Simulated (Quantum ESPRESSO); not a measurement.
**LiF (Griceite): the gap against the share of exact exchange**

How does the gap of LiF (Griceite) depend on the share of exact exchange in a hybrid functional?

Method: DFT PBE, scalar-relativistic, plane waves, PseudoDojo norm-conserving pseudopotentials, table sr-pbe-0.4.1-standard, in the first sound run; inputs show where later runs differ, in Quantum ESPRESSO 7.5.

### Step 1. Set-up

Symmetry: Fm-3m, No. 225, cubic system. The conventional cell has a = 4.028 Å, b = 4.028 Å, c = 4.028 Å, α = 90.00°, β = 90.00°, γ = 90.00°. Nearest to Li lie 6 F at 2.01 Å. F has 6 Li at 2.01 Å nearest. Farther neighbours and most contacts between anions are not listed.

### Step 2. Ground state

The semilocal ground state, on a finer mesh, as the point of departure.

scf.in reads:

```
&control
   calculation = 'scf'
   prefix = 'x'
   outdir = './tmp'
   pseudo_dir = './pseudo'
   tprnfor = .true.
   tstress = .true.
/
&system
   ibrav = 0
   nat = 2
   ntyp = 2
   ecutwfc = 84.0
   occupations = 'fixed'
   nbnd = 7
/
&electrons
   conv_thr = 1.0d-12
   mixing_beta = 0.7
   electron_maxstep = 100
/
ATOMIC_SPECIES
 Li      6.9400  Li.upf
 F      18.9984  F.upf
CELL_PARAMETERS angstrom
     0.000000000    2.014000000    2.014000000
     2.014000000    0.000000000    2.014000000
     2.014000000    2.014000000    0.000000000
ATOMIC_POSITIONS crystal
 Li     0.000000000   0.000000000   0.000000000
 F      0.500000000   0.500000000   0.500000000
K_POINTS automatic
 10 10 10 0 0 0
```

Command:

```sh
> OMP_NUM_THREADS=1 mpirun -n 4 pw.x -nk 4 -in scf.in > scf.out
```

The program printed:

```text
Program PWSCF v.7.5

     This program is part of the open-source Quantum ESPRESSO suite
     for quantum simulation of materials; please cite
         "P. Giannozzi et al., J. Phys.:Condens. Matter 21 395502 (2009);
         "P. Giannozzi et al., J. Phys.:Condens. Matter 29 465901 (2017);
         "P. Giannozzi et al., J. Chem. Phys. 152 154105 (2020);
     in publications or presentations arising from this work. More details at

     Message from routine setup:
     using ibrav=0 with symmetry is DISCOURAGED, use correct ibrav instead

     G-vector sticks info
     --------------------
     sticks:   dense  smooth     PW     G-vecs:    dense   smooth      PW
     Sum         673     673    211                11575    11575    1989

     Using Slab Decomposition

     bravais-lattice index     =            0
     lattice parameter (alat)  =       5.3824  a.u.
     unit-cell volume          =     110.2567 (a.u.)^3
     number of atoms/cell      =            2
     number of atomic types    =            2
     number of electrons       =        10.00
     number of Kohn-Sham states=            7
     kinetic-energy cutoff     =      84.0000  Ry
     charge density cutoff     =     336.0000  Ry
     scf convergence threshold =      1.0E-12
     mixing beta               =       0.7000
     number of iterations used =            8  plain     mixing
     Exchange-correlation= PBE
                           (   1   4   3   4   0   0   0)

     celldm(1)=   5.382367  celldm(2)=   0.000000  celldm(3)=   0.000000
     celldm(4)=   0.000000  celldm(5)=   0.000000  celldm(6)=   0.000000

     crystal axes: (cart. coord. in units of alat)
               a(1) = (   0.000000   0.707107   0.707107 )
               a(2) = (   0.707107   0.000000   0.707107 )
               a(3) = (   0.707107   0.707107   0.000000 )

     reciprocal axes: (cart. coord. in units 2 pi/alat)
               b(1) = ( -0.707107  0.707107  0.707107 )
               b(2) = (  0.707107 -0.707107  0.707107 )
               b(3) = (  0.707107  0.707107 -0.707107 )

     PseudoPot. # 1 for Li read from file:
     ./pseudo/Li.upf
     Pseudo is Norm-conserving, Zval =  3.0
     Using radial grid of 1944 points,  4 beta functions with:
                l(1) =   0
                l(2) =   0
                l(3) =   1
                l(4) =   1

     PseudoPot. # 2 for F  read from file:
     ./pseudo/F.upf
     Pseudo is Norm-conserving + core correction, Zval =  7.0
     Using radial grid of  832 points,  5 beta functions with:
                l(1) =   0
                l(2) =   0
                l(3) =   1
                l(4) =   1
                l(5) =   2

     atomic species   valence    mass     pseudopotential
     Li                3.00     6.94000     Li( 1.00)
     F                 7.00    18.99840     F ( 1.00)

     48 Sym. Ops., with inversion, found

   Cartesian axes

     site n.     atom                  positions (alat units)
         1        Li     tau(   1) = (   0.0000000   0.0000000   0.0000000  )
         2        F      tau(   2) = (   0.7071068   0.7071068   0.7071068  )

     number of k points=    47
                       cart. coord. in units 2pi/alat
        k(    1) = (   0.0000000   0.0000000   0.0000000), wk =   0.0020000
        k(    2) = (   0.0707107   0.0707107  -0.0707107), wk =   0.0160000
        k(    3) = (   0.1414214   0.1414214  -0.1414214), wk =   0.0160000
        k(    4) = (   0.2121320   0.2121320  -0.2121320), wk =   0.0160000
        k(    5) = (   0.2828427   0.2828427  -0.2828427), wk =   0.0160000
        k(    6) = (  -0.3535534  -0.3535534   0.3535534), wk =   0.0080000
        k(    7) = (   0.1414214  -0.0000000   0.0000000), wk =   0.0120000
        k(    8) = (   0.2121320   0.0707107  -0.0707107), wk =   0.0480000
        k(    9) = (   0.2828427   0.1414214  -0.1414214), wk =   0.0480000
        k(   10) = (   0.3535534   0.2121320  -0.2121320), wk =   0.0480000
        k(   11) = (  -0.2828427  -0.4242641   0.4242641), wk =   0.0480000
        k(   12) = (  -0.2121320  -0.3535534   0.3535534), wk =   0.0480000
        k(   13) = (  -0.1414214  -0.2828427   0.2828427), wk =   0.0480000
        k(   14) = (  -0.0707107  -0.2121320   0.2121320), wk =   0.0480000
        k(   15) = (   0.0000000  -0.1414214   0.1414214), wk =   0.0240000
        k(   16) = (   0.2828427  -0.0000000   0.0000000), wk =   0.0120000
[...]
k(   40) = (   0.0000000  -0.2828427   0.4242641), wk =   0.0480000
        k(   41) = (  -0.1414214  -0.5656854   0.7071068), wk =   0.0480000
        k(   42) = (  -0.0707107  -0.4949747   0.6363961), wk =   0.0960000
        k(   43) = (   0.0000000  -0.4242641   0.5656854), wk =   0.0480000
        k(   44) = (  -0.7071068   0.1414214   0.0000000), wk =   0.0240000
        k(   45) = (  -0.1414214  -0.4242641   0.7071068), wk =   0.0480000
        k(   46) = (  -0.0707107  -0.3535534   0.6363961), wk =   0.0480000
        k(   47) = (  -0.7071068   0.2828427   0.0000000), wk =   0.0240000

     Dense  grid:    11575 G-vectors     FFT dimensions: (  32,  32,  32)

     Initial potential from superposition of free atoms

     starting charge       9.9954, renormalised to      10.0000
     Starting wfcs are    6 randomized atomic wfcs +    1 random wfcs

     per-process dynamical memory:    12.5 Mb

     Self-consistent Calculation

     iteration #  1     ecut=    84.00 Ry     beta= 0.70
     Davidson diagonalization with overlap
     ethr =  1.00E-02,  avg # of iterations =  3.6

     total energy              =     -63.93417440 Ry
     estimated scf accuracy    <       0.11961589 Ry

     iteration #  2     ecut=    84.00 Ry     beta= 0.70
     Davidson diagonalization with overlap
     ethr =  1.20E-03,  avg # of iterations =  2.0

     total energy              =     -63.96793920 Ry
     estimated scf accuracy    <       0.07093209 Ry

     iteration #  3     ecut=    84.00 Ry     beta= 0.70
     Davidson diagonalization with overlap
     ethr =  7.09E-04,  avg # of iterations =  2.0

     total energy              =     -63.98225536 Ry
     estimated scf accuracy    <       0.00059218 Ry

     iteration #  4     ecut=    84.00 Ry     beta= 0.70
     Davidson diagonalization with overlap
     ethr =  5.92E-06,  avg # of iterations =  3.1

     total energy              =     -63.98232938 Ry
     estimated scf accuracy    <       0.00005045 Ry

     iteration #  5     ecut=    84.00 Ry     beta= 0.70
     Davidson diagonalization with overlap
     ethr =  5.05E-07,  avg # of iterations =  2.0

     total energy              =     -63.98233671 Ry
     estimated scf accuracy    <       0.00000065 Ry

     iteration #  6     ecut=    84.00 Ry     beta= 0.70
     Davidson diagonalization with overlap
     ethr =  6.49E-09,  avg # of iterations =  2.1

     total energy              =     -63.98233703 Ry
     estimated scf accuracy    <       0.00000011 Ry

     iteration #  7     ecut=    84.00 Ry     beta= 0.70
     Davidson diagonalization with overlap
     ethr =  1.13E-09,  avg # of iterations =  1.0

     total energy              =     -63.98233704 Ry
     estimated scf accuracy    <       0.00000001 Ry

     iteration #  8     ecut=    84.00 Ry     beta= 0.70
     Davidson diagonalization with overlap
     ethr =  1.04E-10,  avg # of iterations =  2.0

     total energy              =     -63.98233704 Ry
     estimated scf accuracy    <          1.2E-09 Ry

     iteration #  9     ecut=    84.00 Ry     beta= 0.70
     Davidson diagonalization with overlap
     ethr =  1.20E-11,  avg # of iterations =  1.1

     total energy              =     -63.98233704 Ry
     estimated scf accuracy    <          7.0E-11 Ry

     iteration # 10     ecut=    84.00 Ry     beta= 0.70
     Davidson diagonalization with overlap
     ethr =  7.01E-13,  avg # of iterations =  2.0

     total energy              =     -63.98233704 Ry
     estimated scf accuracy    <          1.5E-12 Ry

     iteration # 11     ecut=    84.00 Ry     beta= 0.70
     Davidson diagonalization with overlap
     ethr =  1.00E-13,  avg # of iterations =  2.0

     total energy              =     -63.98233704 Ry
     estimated scf accuracy    <          2.1E-12 Ry

     iteration # 12     ecut=    84.00 Ry     beta= 0.70
     Davidson diagonalization with overlap
     ethr =  1.00E-13,  avg # of iterations =  1.0

     End of self-consistent calculation

          k = 0.0000 0.0000 0.0000 (  1459 PWs)   bands (ev):

   -39.9374 -18.9853   0.9070   0.9070   0.9070  10.0216  24.8957

          k = 0.0707 0.0707-0.0707 (  1435 PWs)   bands (ev):

   -39.9318 -18.9468   0.6215   0.8843   0.8843  10.3133  22.2408

          k = 0.1414 0.1414-0.1414 (  1414 PWs)   bands (ev):

   -39.9172 -18.8435  -0.0631   0.8260   0.8260  10.9658  19.7671

          k = 0.2121 0.2121-0.2121 (  1429 PWs)   bands (ev):

   -39.8992 -18.7105  -0.8214   0.7563   0.7563  11.5257  18.2745

          k = 0.2828 0.2828-0.2828 (  1423 PWs)   bands (ev):

   -39.8846 -18.5983  -1.3865   0.7018   0.7018  11.7261  17.7283

          k =-0.3536-0.3536 0.3536 (  1458 PWs)   bands (ev):

   -39.8790 -18.5543  -1.5937   0.6814   0.6814  11.7353  17.6505

          k = 0.1414-0.0000 0.0000 (  1427 PWs)   bands (ev):

   -39.9300 -18.9330   0.6480   0.8092   0.8092  10.4320  23.0821

          k = 0.2121 0.0707-0.0707 (  1423 PWs)   bands (ev):

   -39.9185 -18.8487   0.1182   0.7086   0.7644  11.0239  20.3897

          k = 0.2828 0.1414-0.1414 (  1424 PWs)   bands (ev):

   -39.9018 -18.7218  -0.6055   0.6223   0.6758  11.7049  18.5138

          k = 0.3536 0.2121-0.2121 (  1436 PWs)   bands (ev):

   -39.8861 -18.5987  -1.2181   0.5506   0.5827  12.0891  17.6146

          k =-0.2828-0.4243 0.4243 (  1446 PWs)   bands (ev):

   -39.8776 -18.5298  -1.5305   0.4391   0.6032  12.1599  17.3735

          k =-0.2121-0.3536 0.3536 (  1433 PWs)   bands (ev):

   -39.8794 -18.5456  -1.4556   0.3854   0.6757  12.1393  17.3678

          k =-0.1414-0.2828 0.2828 (  1432 PWs)   bands (ev):

   -39.8909 -18.6389  -1.0173   0.4128   0.7735  11.9668  17.7128

          k =-0.0707-0.2121 0.2121 (  1418 PWs)   bands (ev):

   -39.9076 -18.7694  -0.3521   0.5204   0.8607  11.4436  18.8484

          k = 0.0000-0.1414 0.1414 (  1432 PWs)   bands (ev):

   -39.9233 -18.8857   0.2884   0.6986   0.9037  10.7488  20.7529

          k = 0.2828-0.0000 0.0000 (  1427 PWs)   bands (ev):

   -39.9110 -18.7834  -0.0566   0.5563   0.5563  11.5713  20.7192

          k = 0.3536 0.0707-0.0707 (  1431 PWs)   bands (ev):

[...]
k = 0.4243 0.1414-0.1414 (  1429 PWs)   bands (ev):

[...]
k =-0.2121-0.4950 0.4950 (  1437 PWs)   bands (ev):

[...]
k =-0.1414-0.4243 0.4243 (  1440 PWs)   bands (ev):

[...]
k =-0.0707-0.3536 0.3536 (  1434 PWs)   bands (ev):

[...]
k = 0.0000-0.2828 0.2828 (  1412 PWs)   bands (ev):

[...]
k = 0.4243 0.0000-0.0000 (  1435 PWs)   bands (ev):

[...]
k = 0.4950 0.0707-0.0707 (  1424 PWs)   bands (ev):

[...]
k =-0.1414-0.5657 0.5657 (  1440 PWs)   bands (ev):

[...]
k =-0.0707-0.4950 0.4950 (  1439 PWs)   bands (ev):

[...]
k =-0.0000-0.4243 0.4243 (  1448 PWs)   bands (ev):

[...]
k = 0.5657-0.0000 0.0000 (  1423 PWs)   bands (ev):

[...]
k =-0.0707-0.6364 0.6364 (  1433 PWs)   bands (ev):

[...]
k = 0.0000-0.5657 0.5657 (  1432 PWs)   bands (ev):

[...]
k =-0.7071 0.0000 0.0000 (  1428 PWs)   bands (ev):

[...]
k = 0.2828 0.1414 0.0000 (  1424 PWs)   bands (ev):

[...]
k = 0.3536 0.2121-0.0707 (  1430 PWs)   bands (ev):

[...]
k =-0.2828-0.4243 0.5657 (  1439 PWs)   bands (ev):

[...]
k =-0.2121-0.3536 0.4950 (  1442 PWs)   bands (ev):

[...]
k = 0.4243 0.1414-0.0000 (  1423 PWs)   bands (ev):

[...]
k =-0.2121-0.4950 0.6364 (  1433 PWs)   bands (ev):

[...]
k =-0.1414-0.4243 0.5657 (  1435 PWs)   bands (ev):

[...]
k =-0.0707-0.3536 0.4950 (  1440 PWs)   bands (ev):

[...]
k = 0.0000-0.2828 0.4243 (  1433 PWs)   bands (ev):

   -39.8786 -18.5069  -1.0296  -0.3805   0.5516  13.3015  16.7750

          k =-0.1414-0.5657 0.7071 (  1439 PWs)   bands (ev):

   -39.8696 -18.3738  -1.6484  -0.1991   0.0918  14.8136  17.1149

          k =-0.0707-0.4950 0.6364 (  1433 PWs)   bands (ev):

   -39.8648 -18.3301  -1.6248  -0.5385   0.1093  15.3701  16.3622

          k = 0.0000-0.4243 0.5657 (  1438 PWs)   bands (ev):

   -39.8651 -18.3478  -1.3033  -0.8809   0.2329  15.1309  15.9273

          k =-0.7071 0.1414 0.0000 (  1428 PWs)   bands (ev):

   -39.8636 -18.2981  -1.9080  -0.3005  -0.0145  15.7467  16.8669

          k =-0.1414-0.4243 0.7071 (  1452 PWs)   bands (ev):

   -39.8672 -18.3704  -1.3224  -0.7147   0.2294  14.8156  16.3285

          k =-0.0707-0.3536 0.6364 (  1434 PWs)   bands (ev):

   -39.8645 -18.3393  -1.2081  -0.9990   0.1848  15.2892  16.1016

          k =-0.7071 0.2828 0.0000 (  1436 PWs)   bands (ev):

   -39.8630 -18.3132  -1.4505  -0.8392   0.0973  15.8561  16.1892

     highest occupied, lowest unoccupied level (ev):     0.9070   10.0216

!    total energy              =     -63.98233704 Ry
     estimated scf accuracy    <          5.7E-15 Ry

     The total energy is the sum of the following terms:
     one-electron contribution =     -25.10760989 Ry
     hartree contribution      =      16.67873986 Ry
     xc contribution           =     -14.60519034 Ry
     ewald contribution        =     -40.94827666 Ry

     convergence has been achieved in  12 iterations

     Forces acting on atoms (cartesian axes, Ry/au):

     atom    1 type  1   force =    -0.00000000    0.00000000   -0.00000000
     atom    2 type  2   force =     0.00000000    0.00000000   -0.00000000

     Total force =     0.000000     Total SCF correction =     0.000000

     Computing stress (Cartesian axis) and pressure

          total   stress  (Ry/bohr**3)                   (kbar)     P=       17.40
   0.00011828   0.00000000   0.00000000           17.40        0.00        0.00
   0.00000000   0.00011828   0.00000000            0.00       17.40        0.00
   0.00000000   0.00000000   0.00011828            0.00        0.00       17.40

     Writing all to output data dir ./tmp/x.save/ :
     XML data file, charge density, pseudopotentials, collected wavefunctions

   JOB DONE.
```

Elapsed: 2.2 s, on 4 MPI ranks of Arm Neoverse V2, shared host; peak memory 0.08 GiB.

Numbers from this step:

```
free energy                  : -870.5240 eV
energy per atom              : -435.2620 eV
volume per atom              : 8.169 Å³
pressure                     : 1.740 GPa
gap on the ground-state mesh : 9.115 eV
```

At this level the gap is 9.11 eV on the k-mesh of the self-consistent run, which can miss the band edges.

[end of part 1 of 3]

[Launcher and loader lines and one remark on files are left out of these logs.]

[Logs are printed without paths, hosts, clocks, repeated set-up lines and the standing remarks that a program may print on its own settings, such as how far it seeks lower states.]

[Hosts, paths, dates, database ids (printed as entryN), source tags and the programs' standing remarks are cut or masked in the printed files.]
